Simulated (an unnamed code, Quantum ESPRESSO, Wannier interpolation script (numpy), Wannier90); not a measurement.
# ZrNb: intrinsic spin Hall effect, part 2 of 2

How well does ZrNb turn a charge current into a spin current?

Quantum ESPRESSO and Wannier90; PBE, plane waves, spinors with spin–orbit coupling; Wannier interpolation.

So far. Step 2 (Self-consistent run): The run, held to time reversal, converged; its Fermi energy lies at 15.76 eV on this program's zero.

## (7) Check of the interpolation

Level of this step: PBE plane-wave DFT on spinors with spin-orbit coupling, PseudoDojo norm-conserving fully relativistic potentials; Wannier interpolation (Wannier90).

Before any sum the model is held against the path.

w.win reads:

```
(the same file with)
geninterp = true
```

Command:

```bash
OMP_NUM_THREADS=1 postw90.x w > geninterp.out
```

Output:

```text
[excerpt: banners, tables of k-points and intermediate centres left out]
                                    SYSTEM
                                    ------
                              Lattice Vectors (Ang)
                    a_1     1.720188  -2.439556   0.000000
                    a_2     1.720188   2.439556   0.000000
                    a_3     0.000000   0.000000   4.869488
                   Unit Cell Volume:      40.86956  (Ang^3)
                        Reciprocal-Space Vectors (Ang^-1)
                    b_1     1.826308  -1.287772   0.000000
                    b_2     1.826308   1.287772  -0.000000
                    b_3    -0.000000   0.000000   1.290317
 *----------------------------------------------------------------------------*
 |   Site       Fractional Coordinate          Cartesian Coordinate (Ang)     |
 +----------------------------------------------------------------------------+
 | zr   1   0.50000   0.50000   0.50000   |    1.72019   0.00000   2.43474    |
 | nb   1   0.00000   0.00000   0.00000   |    0.00000   0.00000   0.00000    |
 *----------------------------------------------------------------------------*
 *-------------------------------- POSTW90 -----------------------------------*
 |  Number of Wannier Functions               :                36             |
 |  Number of electrons per state             :                 1             |
 |  Scissor shift applied to conduction bands :             0.000             |
 |  Number of valence bands                   :       not defined             |
 |  Fermi energy (eV)                         :             0.000             |
 |  Output verbosity (1=low, 5=high)          :                 1             |
 |  Timing Level (1=low, 5=high)              :                 1             |
[... cut ...]
 *----------------------------------------------------------------------------*
 *------------------------Generic Band Interpolation--------------------------*
 |  Compute Properties at given k-points      :                 T             |
 |  Calculate band gradients                  :                 F             |
 |  Write data into a single file             :                 T             |
 *----------------------------------------------------------------------------*
 *---------------------------------- K-MESH ----------------------------------*
 +----------------------------------------------------------------------------+
 |                    Distance to Nearest-Neighbour Shells                    |
 |                    ------------------------------------                    |
 |          Shell             Distance (Ang^-1)          Multiplicity         |
 |          -----             -----------------          ------------         |
 +----------------------------------------------------------------------------+
 | The b-vectors are chosen automatically                                     |
 | The following shells are used:                       1,  2,  3             |
 +----------------------------------------------------------------------------+
 |                        Shell   # Nearest-Neighbours                        |
 |                        -----   --------------------                        |
 |                          1               2                                 |
 |                          2               4                                 |
 |                          3               2                                 |
 +----------------------------------------------------------------------------+
 | Completeness relation is fully satisfied [Eq. (B1), PRB 56, 12847 (1997)]  |
 +----------------------------------------------------------------------------+
 |                  b_k Vectors (Ang^-1) and Weights (Ang^2)                  |
 |                  ----------------------------------------                  |
 |            No.         b_k(x)      b_k(y)      b_k(z)        w_b           |
 |            ---        --------------------------------     --------        |
 +----------------------------------------------------------------------------+
 |                           b_k Directions (Ang^-1)                          |
 |                           -----------------------                          |
 |            No.           x           y           z                         |
 |            ---        --------------------------------                     |
 +----------------------------------------------------------------------------+
 Reading restart information from file w.chk :
 written on   at 22:12:23 ... done
 *---------------------------------------------------------------------------*
 |                      Generic Band Interpolation routines                  |
 *---------------------------------------------------------------------------*
 |                                All done.                                  |
 *---------------------------------------------------------------------------*
 *===========================================================================*
 *===========================================================================*
 All done: postw90 exiting
```

On 1 MPI rank of Arm Neoverse V2, shared host.

Wannier model against the run's bands. Electronic bands along the path, in eV, zero at the Fermi level; # counts the bands kept:

| point | #5 | #6 | #7 | #8 | #9 | #10 | #11 | #12 |
| --- | --- | --- | --- | --- | --- | --- | --- | --- |
| Γ | -1.11 | -1.11 | 0.72 | 0.72 | 0.78 | 0.78 | 0.90 | 0.90 |
| halfway | -1.43 | -1.43 | -0.28 | -0.28 | 0.12 | 0.12 | 1.09 | 1.09 |
| Y | -2.99 | -2.99 | -1.13 | -1.13 | 1.91 | 1.91 | 3.54 | 3.54 |
| halfway | -2.79 | -2.79 | -1.15 | -1.15 | 1.48 | 1.48 | 3.62 | 3.62 |
| C0 | -2.10 | -2.10 | -1.17 | -1.17 | 0.64 | 0.64 | 3.31 | 3.31 |
| halfway | -1.06 | -1.06 | -0.75 | -0.75 | -0.20 | -0.20 | 0.14 | 0.14 |
| Σ0 | -2.10 | -2.10 | -1.17 | -1.17 | 0.64 | 0.64 | 3.31 | 3.31 |
| halfway | -1.11 | -1.11 | -0.14 | -0.14 | 0.59 | 0.59 | 0.85 | 0.85 |
| Γ | -1.11 | -1.11 | 0.72 | 0.72 | 0.78 | 0.78 | 0.90 | 0.90 |
| halfway | -0.90 | -0.90 | 0.54 | 0.54 | 0.57 | 0.57 | 1.06 | 1.06 |
| Z | -0.53 | -0.53 | -0.11 | -0.11 | 0.06 | 0.06 | 0.46 | 0.46 |

The same for DFT:

| point | #5 | #6 | #7 | #8 | #9 | #10 | #11 | #12 |
| --- | --- | --- | --- | --- | --- | --- | --- | --- |
| Γ | -1.11 | -1.11 | 0.72 | 0.72 | 0.78 | 0.78 | 0.90 | 0.90 |
| Y | -3.03 | -3.03 | -1.10 | -1.10 | 1.97 | 1.97 | 3.41 | 3.41 |
| C0 | -2.09 | -2.09 | -1.18 | -1.18 | 0.62 | 0.62 | 3.14 | 3.14 |
| Σ0 | -2.09 | -2.09 | -1.18 | -1.18 | 0.62 | 0.62 | 3.14 | 3.14 |
| Γ | -1.11 | -1.11 | 0.72 | 0.72 | 0.78 | 0.78 | 0.90 | 0.90 |
| Z | -0.53 | -0.53 | -0.08 | -0.08 | 0.06 | 0.06 | 0.55 | 0.55 |

This step gave:

```yaml
miss_along_the_path_near_the_fermi_energy_r_m_s: 0.0289 eV
miss_along_the_path_near_the_fermi_energy_largest: 0.1038 eV
```

## (8) Interpolation on dense meshes

The spin Berry curvature peaks sharply where spin–orbit coupling splits states near the Fermi energy, so the sum is repeated on finer meshes, and a temperature smooths the occupation step.

A script takes Wannier90's subspace and gauge as they are, with no iterations of its own, and reads the exact spin matrices. Pairs of states closer than 0.02 eV are damped in the spin and orbital sums (the key broadening serves the optics alone). Meshes are rounded to multiples of the Wannier mesh, and the results are averaged over the point group, which imposes its zeros and equalities. 

berry.in reads:

```
seed = w
model = wannier90
reduce_mesh = true
fermi_energy = 15.76287
temperature = 300
threads = 2
electrons = 9
meshes = 15 15 9  35 35 21  55 55 33
outer_window = 10.0 51.75
frozen_window = 10.0 18.76
broadening = 0.1
```

Command:

```bash
python berry.py berry.in
```

Output:

```text
Wannier interpolation of Berry-phase quantities

 bands 74, functions 36, k-points 75 (5 5 3), neighbours 8
 states in the outer window: 68 to 72; frozen: 10 to 18
 subspace: Omega_I = 37.8768 A^2 [...]; least singular value of the projections 3.15e-02; [...]; share on the trial orbitals 0.9524
 total spread 64.6377 A^2
   n      centre (A)                     spread (A^2)
   1    1.7202    0.0000    2.4347     2.4759
   2    1.7202    0.0000    2.4347     2.4759
   3    1.7202    0.0000    2.4347     2.5732
   4    1.7202    0.0000    2.4347     2.5732
   5    1.7202    0.0000    2.4347     2.5775
   6    1.7202    0.0000    2.4347     2.5775
[...]
sums are averaged over 16 operations of the point group (8 with time reversal)
 Fermi level of the model for 9 electrons at 300 K: 15.8066 eV (+44 meV from the typed one)
 model ready after 5 s

 anomalous Hall conductivity at the Fermi level (S/cm)
   mesh            T = 0: yz          zx          xy    |  T: yz          zx          xy       seconds   points summed
   15   15    9          0.0         0.0         0.0  |         0.0         0.0         0.0       2.7      2025
   35   35   21          0.0         0.0         0.0  |         0.0         0.0         0.0       6.0      4800
   55   55   33          0.0         0.0         0.0  |         0.0         0.0         0.0      19.9     16200
 mesh 15 15 9: spin Hall z:xy x:yz y:zx      63.7    -214.6     111.2; orbital    3584.6    2944.8    3931.2; Nernst   0.000   0.000   0.000
 mesh 35 35 21: spin Hall z:xy x:yz y:zx      -8.3    -176.4     -41.3; orbital    3485.5    3421.5    3865.1; Nernst   0.000   0.000   0.000
 mesh 55 55 33: spin Hall z:xy x:yz y:zx     -33.3    -176.7      -1.5; orbital    3446.4    3177.9    3849.5; Nernst   0.000   0.000   0.000
 largest part removed by the averaging on the shifted mesh 15 15 9 (noise of model and mesh): ahc 0, shc 280, ohc 621

 at the Fermi level, T = 300 K: states below 9.002, density of states 3.941 /eV a cell
[...]
plasma energies xx yy zz (eV):    7.658    7.404    7.444
[...]
spin Hall conductivity ((hbar/e) S/cm); rows current, columns field
   x         0.0        0.0        0.0
             0.0        0.0     -176.7
             0.0      191.2        0.0
   y         0.0        0.0       14.8
             0.0        0.0        0.0
            -1.5        0.0        0.0
   z         0.0      -33.3        0.0
            27.4        0.0        0.0
             0.0        0.0        0.0
 orbital (atom-centred) Hall conductivity ((hbar/e) S/cm); rows current, columns field
   x         0.0        0.0        0.0
             0.0        0.0     3177.9
             0.0    -3249.2        0.0
   y         0.0        0.0    -3154.9
             0.0        0.0        0.0
          3849.5        0.0        0.0
   z         0.0     3446.4        0.0
         -4073.1        0.0        0.0
             0.0        0.0        0.0
[...]
done after 33 s
```

Wall time 34 s (2 threads); peak memory 0.4 GiB; 65 s of CPU time.

Counting electrons on the dense mesh moves the Fermi energy by +44 meV from the typed one; the mesh and smearing of the self-consistent run and the miss of the model all enter. All sums of the script use the moved value.

The model follows the run's bands within 1.5 eV of the Fermi energy to 29 meV r.m.s. and 104 meV at worst, inside the 50 and 400 meV that were set as limits.

On the meshes from coarse to fine the spin Hall component z:xy at 300 K reads 64, -8 and -33 (hbar/e) S/cm. The last step changes it by about 75 %, so the sum is not converged.

T = 300 K, mesh [55, 55, 33]. The spin Hall conductivity by shift of the Fermi energy, zero at the neutral filling; values in (hbar/e) S/cm:

| shift of the Fermi energy (eV) | z:xy | x:yz | y:zx |
| --- | --- | --- | --- |
| -1.50 | 225 | 231 | 224 |
| -1.40 | 217 | 237 | 262 |
| -1.30 | 289 | 251 | 266 |
| -1.20 | 412 | 338 | 404 |
| -1.10 | 397 | 330 | 453 |
| -1.00 | 89.9 | 90 | 208 |
| -0.90 | -55.1 | -106 | 54.8 |
| -0.80 | -170 | -161 | -104 |
| -0.65 | -262 | -300 | -333 |
| -0.55 | -299 | -367 | -403 |
| -0.45 | -267 | -295 | -367 |
| -0.35 | -183 | -305 | -318 |
| -0.25 | -325 | -360 | -521 |
| -0.15 | -218 | -301 | -373 |
| -0.05 | -45.6 | -193 | -69.7 |
| 0.00 | -33.3 | -177 | -1.5 |
| 0.05 | -47.4 | -136 | 88.3 |
| 0.15 | -147 | -56.9 | 98 |
| 0.25 | -332 | -30.7 | 13.4 |
| 0.35 | -371 | 15.5 | -38.6 |
| 0.45 | -272 | 4.9 | -78.6 |
| 0.55 | -152 | -26.4 | -132 |
| 0.65 | -209 | -129 | -264 |
| 0.80 | -420 | -345 | -421 |
| 0.90 | -396 | -371 | -480 |
| 1.00 | -289 | -299 | -427 |
| 1.10 | -223 | -187 | -325 |
| 1.20 | -256 | -136 | -224 |
| 1.30 | -281 | -210 | -189 |
| 1.40 | -227 | -233 | -169 |
| 1.50 | -190 | -224 | -148 |

Lorentzian half width 0.1 eV; sound only where both levels lie in the frozen window. The interband conductivity by photon energy:

| photon energy (eV) | Re xx (S/cm) | Re yy (S/cm) | Re zz (S/cm) |
| --- | --- | --- | --- |
| 0.000 | 3665 | 3271 | 3508 |
| 0.200 | 5002 | 4544 | 4416 |
| 0.400 | 4810 | 6059 | 4706 |
| 0.600 | 4131 | 4786 | 4869 |
| 0.800 | 3806 | 4395 | 4666 |
| 1.000 | 3853 | 4598 | 4369 |
| 1.200 | 3521 | 3867 | 3928 |
| 1.400 | 2902 | 3069 | 2891 |
| 1.600 | 2629 | 2666 | 2496 |
| 1.800 | 2727 | 2779 | 2636 |
| 2.000 | 3242 | 3460 | 3316 |
| 2.200 | 3939 | 4455 | 4236 |
| 2.400 | 4847 | 5460 | 5007 |
| 2.600 | 5598 | 6113 | 5466 |
| 2.800 | 6115 | 6545 | 5806 |
| 3.000 | 6369 | 6759 | 6005 |
| 3.200 | 6549 | 6920 | 6322 |
| 3.400 | 6704 | 6886 | 6509 |
| 3.600 | 7111 | 6721 | 6533 |
| 3.800 | 7464 | 6628 | 6638 |
| 4.000 | 8516 | 7065 | 7208 |
| 4.200 | 8784 | 7540 | 8009 |
| 4.400 | 8715 | 7360 | 9517 |
| 4.600 | 8378 | 7201 | 10129 |
| 4.800 | 7509 | 7108 | 8309 |
| 5.000 | 7176 | 7594 | 7163 |
| 5.200 | 6761 | 7784 | 6370 |
| 5.400 | 5857 | 7409 | 6030 |
| 5.600 | 5010 | 6465 | 5693 |
| 5.800 | 4453 | 5090 | 4666 |
| 6.000 | 4246 | 4251 | 4111 |

## (9) Spin Hall conductivity by postw90

postw90 gives one component by its own formula, as a check of size and sign.

w.win reads:

```
(the same file with)
berry = true
berry_task = shc
shc_method = qiao
berry_kmesh = 15 15 9
shc_alpha = 1
shc_beta = 2
shc_gamma = 3
kubo_adpt_smr = false
kubo_smr_fixed_en_width = 0.05
fermi_energy_min = 14.7629
fermi_energy_max = 16.7629
fermi_energy_step = 0.1
```

Command:

```bash
OMP_NUM_THREADS=1 mpirun -n 2 postw90.x w > shc.out
```

Output:

```text
[excerpt: banners, tables of k-points and intermediate centres left out]
                                    SYSTEM
                                    ------
                              Lattice Vectors (Ang)
                    a_1     1.720188  -2.439556   0.000000
                    a_2     1.720188   2.439556   0.000000
                    a_3     0.000000   0.000000   4.869488
                   Unit Cell Volume:      40.86956  (Ang^3)
                        Reciprocal-Space Vectors (Ang^-1)
                    b_1     1.826308  -1.287772   0.000000
                    b_2     1.826308   1.287772  -0.000000
                    b_3    -0.000000   0.000000   1.290317
 *----------------------------------------------------------------------------*
 |   Site       Fractional Coordinate          Cartesian Coordinate (Ang)     |
 +----------------------------------------------------------------------------+
 | zr   1   0.50000   0.50000   0.50000   |    1.72019   0.00000   2.43474    |
 | nb   1   0.00000   0.00000   0.00000   |    0.00000   0.00000   0.00000    |
 *----------------------------------------------------------------------------*
 *-------------------------------- POSTW90 -----------------------------------*
 |  Number of Wannier Functions               :                36             |
 |  Number of electrons per state             :                 1             |
 |  Scissor shift applied to conduction bands :             0.000             |
 |  Number of valence bands                   :       not defined             |
 |  Fermi energy     :      21 steps from   14.763 to   16.763 eV             |
 |  Output verbosity (1=low, 5=high)          :                 1             |
 |  Timing Level (1=low, 5=high)              :                 1             |
[... cut ...]
 +----------------------------------------------------------------------------+
 | Completeness relation is fully satisfied [Eq. (B1), PRB 56, 12847 (1997)]  |
 +----------------------------------------------------------------------------+
 |                  b_k Vectors (Ang^-1) and Weights (Ang^2)                  |
 |                  ----------------------------------------                  |
 |            No.         b_k(x)      b_k(y)      b_k(z)        w_b           |
 |            ---        --------------------------------     --------        |
 +----------------------------------------------------------------------------+
 |                           b_k Directions (Ang^-1)                          |
 |                           -----------------------                          |
 |            No.           x           y           z                         |
 |            ---        --------------------------------                     |
 +----------------------------------------------------------------------------+
 Reading restart information from file w.chk :
 written on   at 22:12:23 ... done
 Reading overlaps from w.mmn in get_AA_R
 Reading spin matrices from w.spn in get_SS_R : Created
 Reading spin matrices from w.spn in get_SHC_R : Created
 Reading overlaps from w.mmn in get_SHC_R
 Properties calculated in module  b e r r y
   * Spin Hall Conductivity
     Qiao's SHC (Phys.Rev.B 98.214402)
     Fermi energy scan
 Calculation started
 Interpolation grid: 15 15 9
 Using fixed smearing
       fixed smearing width    0.050 eV
 Output data files related to Spin Hall conductivity:
   * w-shc-fermiscan.dat
 All done: postw90 exiting
```

On 2 MPI ranks.

T = 0 K, mesh [15, 15, 9]. Table of spin Hall conductivity, z:xy by shift of the Fermi energy, zero at the Fermi energy typed for the model:

| shift of the Fermi energy (eV) | spin Hall conductivity, z:xy ((hbar/e) S/cm) |
| --- | --- |
| -1.000 | 147 |
| -0.900 | 5.3 |
| -0.800 | -56.5 |
| -0.700 | 37.3 |
| -0.600 | -305 |
| -0.500 | -216 |
| -0.400 | -106 |
| -0.300 | -153 |
| -0.200 | -635 |
| -0.100 | -124 |
| 0.000 | -3.7 |
| 0.100 | -64.8 |
| 0.200 | -101 |
| 0.300 | -1209 |
| 0.400 | -643 |
| 0.500 | -1896 |
| 0.600 | -134 |
| 0.700 | -379 |
| 0.800 | -289 |
| 0.900 | -346 |
| 1.000 | -338 |

The scan is centred on the Fermi energy typed for the model. At zero temperature and on this coarse mesh it is a rough check: at zero shift it gives -3.7, and the dense sum at 300 K gave -33.3 for this component, at a Fermi energy moved by +44 meV. The two also damp close pairs of states differently (0.05 and 0.02 eV), which matters where spin–orbit splittings are that small.

## (10) Summary of results

| Item | Value |
| --- | --- |
| spin Hall conductivity z:xy (spin:current,field) at 300 K | -33 (hbar/e) S/cm |
| Wannier functions | 36, miss along the path 29 meV r.m.s. near the Fermi energy |

**Reading.** The spin Hall conductivity z:xy is -33 (hbar/e) S/cm (in doubt, see below). Within ±1.0 eV this spin Hall component is largest in size, about -435, with the Fermi energy shifted by 0.85 eV, and it changes sign in that range; away from zero shift the mesh wasn't checked. The largest component of the tensor is another one, x:zy with 191 on the last mesh and 198 on the one before. In doubt: the spin Hall value (not converged in the mesh; on the coarsest mesh the averaging over the point group removed a part that isn't small against it). Only the intrinsic part is computed; wherever there are carriers, scattering adds side-jump and skew parts of either sign. The cell comes from a database of computed structures and need not be a phase that has been made.

[Logs and program files are shortened in this print: banners, set-up blocks, solver, clock and traceback lines can be left out without a mark of their own.]

[Logs are printed without paths, hosts, clocks, repeated set-up lines and the standing remarks that a program may print on its own settings, such as how far it seeks lower states.]

[Hosts, paths, dates, database ids (printed as entryN), source tags and the programs' standing remarks are cut or masked in the printed files.]

[Where a cell is said to come from a database of computed structures, the database is the Materials Project.]

[Lattice constants of own cells that a recipe calls measured were typed without a cited source.]

[This study's Quantum ESPRESSO runs used version 7.5.]
